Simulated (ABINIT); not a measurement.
# Beyond one shot: WS2 (Tungstenite), part 2 of 3

Aim: iterate the self-energy on WS2 (Tungstenite) and follow the gap from cycle to cycle.

ABINIT 10.8.3; PBEsol and many-body steps on it, plane waves. Known limits of the many-body steps: not at the basis limit; no spin-orbit coupling; coarse k mesh.

So far. Step 5 (evGW0, cycle 1): Against G0W0 in ABINIT (3×3×1 mesh, 346 bands, screening to 179.6 eV, Godby-Needs plasmon pole), the gap moves by +0.196 eV. This first cycle still uses the starting levels; it takes the full correction, at all points of the mesh, and its linearised value is 1.983 eV. Step 6 (evGW0, cycle 2): Against the cycle before, the gap moves by −0.131 eV.

### 7. evGW0, cycle 3

Level of this step: evGW0 on PBEsol, plane waves, norm-conserving pseudopotentials (ABINIT).

Input file run.abi:

```
acell 3*1.0 Angstrom
rprim 
  3.153199999992 0.000000000002 0.000000000000
  -1.576599999998 2.730751303206 0.000000000000
  0.000000000000 0.000000000000 12.323000000000
ntypat 2
znucl 74 16
natom 6
typat 1 1 2 2 2 2
xred 
  0.333333333333 0.666666666667 0.250000000000
  0.666666666667 0.333333333333 0.750000000000
  0.333333333333 0.666666666667 0.622500000000
  0.666666666667 0.333333333333 0.122500000000
  0.333333333333 0.666666666667 0.877500000000
  0.666666666667 0.333333333333 0.377500000000
pp_dirpath "pseudos"
pseudos "W.upf, S.upf"
ecut 31
ngkpt 3 3 1
nshiftk 1
shiftk 0 0 0
kptopt 1
chksymbreak 0
istwfk *1
occopt 1
irdwfk 1
optdriver 4
nband 346
gwcalctyp 10
ecutsigx 31
symsigma 1
nkptgw 3
kptgw 
  0.0000000000 0.0000000000 0.0000000000
  0.3333333333 0.0000000000 0.0000000000
  0.3333333333 0.3333333333 0.0000000000
bdgw 
  13 32
  13 32
  13 32
ecuteps 6.6
irdscr 1
ppmodel 1
irdqps 1
indata_prefix "in"
outdata_prefix "out"
tmpdata_prefix "tmp"
```

The run is started by

```
$ OMP_NUM_THREADS=1 mpirun -n 4 abinit run.abi > log
```

Output:

```text
.Version 10.8.3 of ABINIT. v10.8.2 released Aug 2026.

 Symmetries : space group P6_3/m m c (#194); Bravais hP (primitive hexag.)
[... echo of the input left out ...]
== DATASET  1 ==================================================================
-   mpi_nproc: 4, omp_nthreads: 1 (-1 if OMP is not activated)

--- !DatasetInfo
iteration_state: {dtset: 1, }
dimensions: {natom: 6, nkpt: 3, mband: 346, nsppol: 1, nspinor: 1, nspden: 1, mpw: 5917, }
cutoff_energies: {ecut:  31.0, pawecutdg:  -1.0, }
[...]
Convergence of QP corrections
 >>>>> For spin  1 <<<<<
.  kptgw no:  1; Maximum DeltaE = ( -14.895   0.000) for band index:  2
.  kptgw no:  2; Maximum DeltaE = (  -0.011  -0.003) for band index: 16
.  kptgw no:  3; Maximum DeltaE = (  -0.003  -0.000) for band index:  5

== END DATASET(S) ==============================================================
================================================================================

 -outvars: echo values of variables after computation  --------
           etotal      0.0000000000E+00
            nband         346
             nkpt           3
          spgroup         194
 [... the other variables as echoed above ...]

 Calculation completed.
```

Wall time 5.8 min (4 MPI ranks of Arm Neoverse V1, shared host); peak memory 1.5 GiB; 23 min of CPU time.

This step gave:

```yaml
quasiparticle_gap_on_the_points_computed: 2.067 eV
gap_of_the_density_functional_on_the_mesh: 1.282 eV
k_of_the_valence_top: 0, 0, 0
k_of_the_conduction_bottom: 0.3333, 0.3333, 0
least_direct_quasiparticle_gap_on_the_computed_points: 2.595 eV
```

Against the cycle before, the gap moves by +0.019 eV.

### 8. evGW0, cycle 4

run.abi is that of step 7.

Output:

```text
.Version 10.8.3 of ABINIT. v10.8.2 released Aug 2026.

 Symmetries : space group P6_3/m m c (#194); Bravais hP (primitive hexag.)
[... echo of the input left out ...]
== DATASET  1 ==================================================================
-   mpi_nproc: 4, omp_nthreads: 1 (-1 if OMP is not activated)

--- !DatasetInfo
iteration_state: {dtset: 1, }
dimensions: {natom: 6, nkpt: 3, mband: 346, nsppol: 1, nspinor: 1, nspden: 1, mpw: 5917, }
cutoff_energies: {ecut:  31.0, pawecutdg:  -1.0, }
[...]
Convergence of QP corrections
 >>>>> For spin  1 <<<<<
.  kptgw no:  1; Maximum DeltaE = ( -14.896   0.000) for band index:  2
.  kptgw no:  2; Maximum DeltaE = (   0.000   0.000) for band index:  1
.  kptgw no:  3; Maximum DeltaE = (   0.000  -0.000) for band index:  5

== END DATASET(S) ==============================================================
================================================================================

 -outvars: echo values of variables after computation  --------
           etotal      0.0000000000E+00
            nband         346
             nkpt           3
          spgroup         194
 [... the other variables as echoed above ...]

 Calculation completed.
```

Elapsed: 5.8 min, on 4 MPI ranks; peak memory 1.5 GiB.

This step gave:

```yaml
quasiparticle_gap_on_the_points_computed: 2.064 eV
gap_of_the_density_functional_on_the_mesh: 1.282 eV
k_of_the_valence_top: 0, 0, 0
k_of_the_conduction_bottom: 0.3333, 0.3333, 0
least_direct_quasiparticle_gap_on_the_computed_points: 2.592 eV
```

Against the cycle before, the gap moves by −0.003 eV.

### 9. Screening, 3×3×1 mesh, 346 bands, screening to 179.6 eV

This step: RPA screening on PBEsol, plane waves, norm-conserving pseudopotentials.

Edit run.abi of step 8 so:

```diff
@@ -27,20 +27,13 @@
 irdwfk 1
-optdriver 4
+optdriver 3
 nband 346
+ecuteps 6.6
+inclvkb 2
+awtr 1
+symchi 1
 gwcalctyp 10
-ecutsigx 31
-symsigma 1
-nkptgw 3
-kptgw 
-  0.0000000000 0.0000000000 0.0000000000
-  0.3333333333 0.0000000000 0.0000000000
-  0.3333333333 0.3333333333 0.0000000000
-bdgw 
-  13 32
-  13 32
-  13 32
-ecuteps 6.6
-irdscr 1
-ppmodel 1
-irdqps 1
+mbpt_sciss 0.616 eV
+nqptdm 1
+qptdm 
+  0 0 0
 indata_prefix "in"
```

Output:

```text
.Version 10.8.3 of ABINIT. v10.8.2 released Aug 2026.

 Symmetries : space group P6_3/m m c (#194); Bravais hP (primitive hexag.)
[... echo of the input left out ...]
== DATASET  1 ==================================================================
-   mpi_nproc: 4, omp_nthreads: 1 (-1 if OMP is not activated)

--- !DatasetInfo
iteration_state: {dtset: 1, }
dimensions: {natom: 6, nkpt: 3, mband: 346, nsppol: 1, nspinor: 1, nspden: 1, mpw: 5917, }
cutoff_energies: {ecut:  31.0, pawecutdg:  -1.0, }
electrons: {nelect:   5.20000000E+01, charge:   0.00000000E+00, occopt:   1.00000000E+00, tsmear:   1.00000000E-02, }

 SCREENING: Calculation of the susceptibility and dielectric matrices

 Based on a program developped by R.W. Godby, V. Olevano, G. Onida, and L. Reining.
 Incorporated in ABINIT by V. Olevano, G.-M. Rignanese, and M. Torrent.
.Using double precision arithmetic ; gwpc =  8

[... cell and pseudopotentials left out ...]
--------------------------------------------------------------------------------

 ==== K-mesh for the wavefunctions ====
 Number of points in the irreducible wedge :     3
[... list of points left out ...]
 Together with 24 symmetry operations and time-reversal symmetry
 yields     9 points in the full Brillouin Zone.

 ==== Q-mesh for the screening function ====
 Number of points in the irreducible wedge :     3
[... list of points left out ...]
 Together with 24 symmetry operations and time-reversal symmetry
 yields     9 points in the full Brillouin Zone.

 setmesh: FFT mesh size selected  =    20x   20x   90
          total number of points  =        36000

 vcoul_init : cutoff-mode = AUXILIARY_FUNCTION
 q-points for optical limit:   1
     1)      0.000010    0.000020    0.000030

 Dielectric matrix will be calculated only for some
 selected q points provided by the user through the input variables
 nqptdm and qptdm

- screening: taking advantage of time-reversal symmetry
- Maximum band index for partially occupied states nbvw = 26
- Remaining bands to be divided among processors   nbcw = 320
- Number of bands treated by each node ~80

 rdqps: reading QP wavefunctions of the previous step
        looking for file in_QPS
 file not found, 1st iteration initialized with KS eigenelements

 screening : performing a first self-consistency
 update of the energies in W by a scissor operator
 applying a scissor operator of [eV] :   0.616

 Number of electrons calculated from density =   52.0000; Expected =   52.0000
 average of density, n =  0.072620
 r_s =    1.4869
 omega_plasma =   25.9946 [eV]

 calculating chi0 at frequencies [eV] :
  1    0.000000E+00    0.000000E+00
  2    0.000000E+00    2.599465E+01

--------------------------------------------------------------------------------
  q-point number  1        q = ( 0.000000, 0.000000, 0.000000) [r.l.u.]
--------------------------------------------------------------------------------
[... chi0 elements left out ...]
 For q-point:  0.000010 0.000020 0.000030
  dielectric constant =  14.9368
  dielectric constant without local fields =  16.4884

  Average fulfillment of the sum rule on Im[epsilon] for q-point    1 :     95.79  [%]
[... wings left out ...]
== END DATASET(S) ==============================================================
================================================================================

 -outvars: echo values of variables after computation  --------
           etotal      0.0000000000E+00
            nband         346
             nkpt           3
          spgroup         194
 [... the other variables as echoed above ...]

 Calculation completed.
```

Wall time 53 s (4 MPI ranks); peak memory 1.4 GiB; 3.5 min of CPU time.

This step gave:

| Property | Result |
| --- | --- |
| ε∞ with local fields, on this mesh, along the program's q direction | 14.94 |
| the same without local fields | 16.49 |
| plasma frequency | 25.99 eV |
| plane waves in the screening matrix | 573 |

This screening uses the functional's bands under a rigid shift, the mean opening of the cycle before.

### 10. Screening, 3×3×1 mesh, 346 bands, screening to 179.6 eV

This step: RPA screening on PBEsol from quasiparticle energies, plane waves, norm-conserving pseudopotentials.

Edit run.abi of step 9 so:

```diff
@@ -33,7 +33,8 @@
 symchi 1
+irdqps 1
 gwcalctyp 10
-mbpt_sciss 0.616 eV
-nqptdm 1
+nqptdm 2
 qptdm 
-  0 0 0
+  0.3333333333 0.0000000000 0.0000000000
+  0.3333333333 0.3333333333 0.0000000000
 indata_prefix "in"
```

Input file mrgscr.stdin:

```
2
merged
q0_SCR
out_SCR
1
```

The run is started by

```
$ OMP_NUM_THREADS=1 mpirun -n 4 abinit run.abi > log; mrgscr < mrgscr.stdin
```

Output:

```text
.Version 10.8.3 of ABINIT. v10.8.2 released Aug 2026.

 Symmetries : space group P6_3/m m c (#194); Bravais hP (primitive hexag.)
[... echo of the input left out ...]
== DATASET  1 ==================================================================
-   mpi_nproc: 4, omp_nthreads: 1 (-1 if OMP is not activated)

--- !DatasetInfo
iteration_state: {dtset: 1, }
dimensions: {natom: 6, nkpt: 3, mband: 346, nsppol: 1, nspinor: 1, nspden: 1, mpw: 5917, }
cutoff_energies: {ecut:  31.0, pawecutdg:  -1.0, }
[...]
q-point number  2        q = ( 0.333333, 0.333333, 0.000000) [r.l.u.]
--------------------------------------------------------------------------------
[... chi0 elements left out ...]
  Average fulfillment of the sum rule on Im[epsilon] for q-point    3 :     91.45  [%]

== END DATASET(S) ==============================================================
================================================================================

 -outvars: echo values of variables after computation  --------
           etotal      0.0000000000E+00
            nband         346
             nkpt           3
          spgroup         194
 [... the other variables as echoed above ...]

 Calculation completed.
```

The job ended after 35 s (4 MPI ranks; peak memory 1.1 GiB).

Numbers from this step:

| Property | Result |
| --- | --- |
| plasma frequency | 25.99 eV |
| plane waves in the screening matrix | 573 |

This screening reads the quasiparticle levels of the cycle before.

### 11. evGW, cycle 1

This step: evGW on PBEsol, plane waves, norm-conserving pseudopotentials.

Edit run.abi of step 10 so:

```diff
@@ -27,14 +27,20 @@
 irdwfk 1
-optdriver 3
+optdriver 4
 nband 346
-ecuteps 6.6
-inclvkb 2
-awtr 1
-symchi 1
-irdqps 1
 gwcalctyp 10
-nqptdm 2
-qptdm 
+ecutsigx 31
+symsigma 1
+nkptgw 3
+kptgw 
+  0.0000000000 0.0000000000 0.0000000000
   0.3333333333 0.0000000000 0.0000000000
   0.3333333333 0.3333333333 0.0000000000
+bdgw 
+  13 32
+  13 32
+  13 32
+ecuteps 6.6
+irdscr 1
+ppmodel 1
+irdqps 1
 indata_prefix "in"
```

The run is started by

```
$ OMP_NUM_THREADS=1 mpirun -n 4 abinit run.abi > log
```

Output:

```text
.Version 10.8.3 of ABINIT. v10.8.2 released Aug 2026.

 Symmetries : space group P6_3/m m c (#194); Bravais hP (primitive hexag.)
[... echo of the input left out ...]
== DATASET  1 ==================================================================
-   mpi_nproc: 4, omp_nthreads: 1 (-1 if OMP is not activated)

--- !DatasetInfo
iteration_state: {dtset: 1, }
dimensions: {natom: 6, nkpt: 3, mband: 346, nsppol: 1, nspinor: 1, nspden: 1, mpw: 5917, }
cutoff_energies: {ecut:  31.0, pawecutdg:  -1.0, }
[...]
Convergence of QP corrections
 >>>>> For spin  1 <<<<<
.  kptgw no:  1; Maximum DeltaE = ( -14.951   0.000) for band index:  3
.  kptgw no:  2; Maximum DeltaE = (  -0.045  -0.000) for band index:  1
.  kptgw no:  3; Maximum DeltaE = (  -0.047  -0.000) for band index:  3

== END DATASET(S) ==============================================================
================================================================================

 -outvars: echo values of variables after computation  --------
           etotal      0.0000000000E+00
            nband         346
             nkpt           3
          spgroup         194
 [... the other variables as echoed above ...]

 Calculation completed.
```

It took 5.8 min on 4 MPI ranks; peak memory 1.5 GiB.

Numbers from this step:

| Property | Result |
| --- | --- |
| quasiparticle gap on the points computed | 2.132 eV |
| gap of the density functional on the mesh | 1.282 eV |
| k of the valence top | 0, 0, 0 |
| k of the conduction bottom | 0.3333, 0.3333, 0 |
| least direct quasiparticle gap on the computed points | 2.666 eV |

Against G0W0 in ABINIT (3×3×1 mesh, 346 bands, screening to 179.6 eV, Godby-Needs plasmon pole), the gap moves by +0.149 eV.

### 12. Screening, 3×3×1 mesh, 346 bands, screening to 179.6 eV

This step: RPA screening on PBEsol, plane waves, norm-conserving pseudopotentials.

Edit run.abi of step 11 so:

```diff
@@ -27,20 +27,13 @@
 irdwfk 1
-optdriver 4
+optdriver 3
 nband 346
+ecuteps 6.6
+inclvkb 2
+awtr 1
+symchi 1
 gwcalctyp 10
-ecutsigx 31
-symsigma 1
-nkptgw 3
-kptgw 
-  0.0000000000 0.0000000000 0.0000000000
-  0.3333333333 0.0000000000 0.0000000000
-  0.3333333333 0.3333333333 0.0000000000
-bdgw 
-  13 32
-  13 32
-  13 32
-ecuteps 6.6
-irdscr 1
-ppmodel 1
-irdqps 1
+mbpt_sciss 0.698 eV
+nqptdm 1
+qptdm 
+  0 0 0
 indata_prefix "in"
```

Output:

```text
.Version 10.8.3 of ABINIT. v10.8.2 released Aug 2026.

 Symmetries : space group P6_3/m m c (#194); Bravais hP (primitive hexag.)
[... echo of the input left out ...]
== DATASET  1 ==================================================================
-   mpi_nproc: 4, omp_nthreads: 1 (-1 if OMP is not activated)

--- !DatasetInfo
iteration_state: {dtset: 1, }
dimensions: {natom: 6, nkpt: 3, mband: 346, nsppol: 1, nspinor: 1, nspden: 1, mpw: 5917, }
cutoff_energies: {ecut:  31.0, pawecutdg:  -1.0, }
[...]
[... chi0 elements left out ...]
 For q-point:  0.000010 0.000020 0.000030
  dielectric constant =  14.6546
  dielectric constant without local fields =  16.1518

  Average fulfillment of the sum rule on Im[epsilon] for q-point    1 :     96.23  [%]
[... wings left out ...]
== END DATASET(S) ==============================================================
================================================================================

 -outvars: echo values of variables after computation  --------
           etotal      0.0000000000E+00
            nband         346
             nkpt           3
          spgroup         194
 [... the other variables as echoed above ...]

 Calculation completed.
```

The job ended after 53 s (4 MPI ranks; peak memory 1.4 GiB; 3.5 min of CPU time).

Numbers from this step:

- ε∞ with local fields, on this mesh, along the program's q direction: 14.65
- the same without local fields: 16.15
- plasma frequency: 25.99 eV
- plane waves in the screening matrix: 573

This screening uses the functional's bands under a rigid shift, the mean opening of the cycle before.

(Continued in part 3 of 3.)

[Paths, hosts, dates, memory and timing lines, banners, echoed tables and standing remarks are left out of the program output.]

[Logs are printed without paths, hosts, clocks, repeated set-up lines and the standing remarks that a program may print on its own settings, such as how far it seeks lower states.]

[Runs of the session that timed out or met a known fault of the program may be left out.]

[Hosts, paths, dates, database ids (printed as entryN), source tags and the programs' standing remarks are cut or masked in the printed files.]

[G0W0 gaps are taken among the corrected bands and points alone; a level outside them can change the order at an edge.]

[Where the unnamed code stands beside ABINIT at settings called matched, ABINIT's density can come from a denser mesh and the files from another edition; pairs whose starting gaps differed by over 0.03 eV were left out, so agreement reads better than it is.]
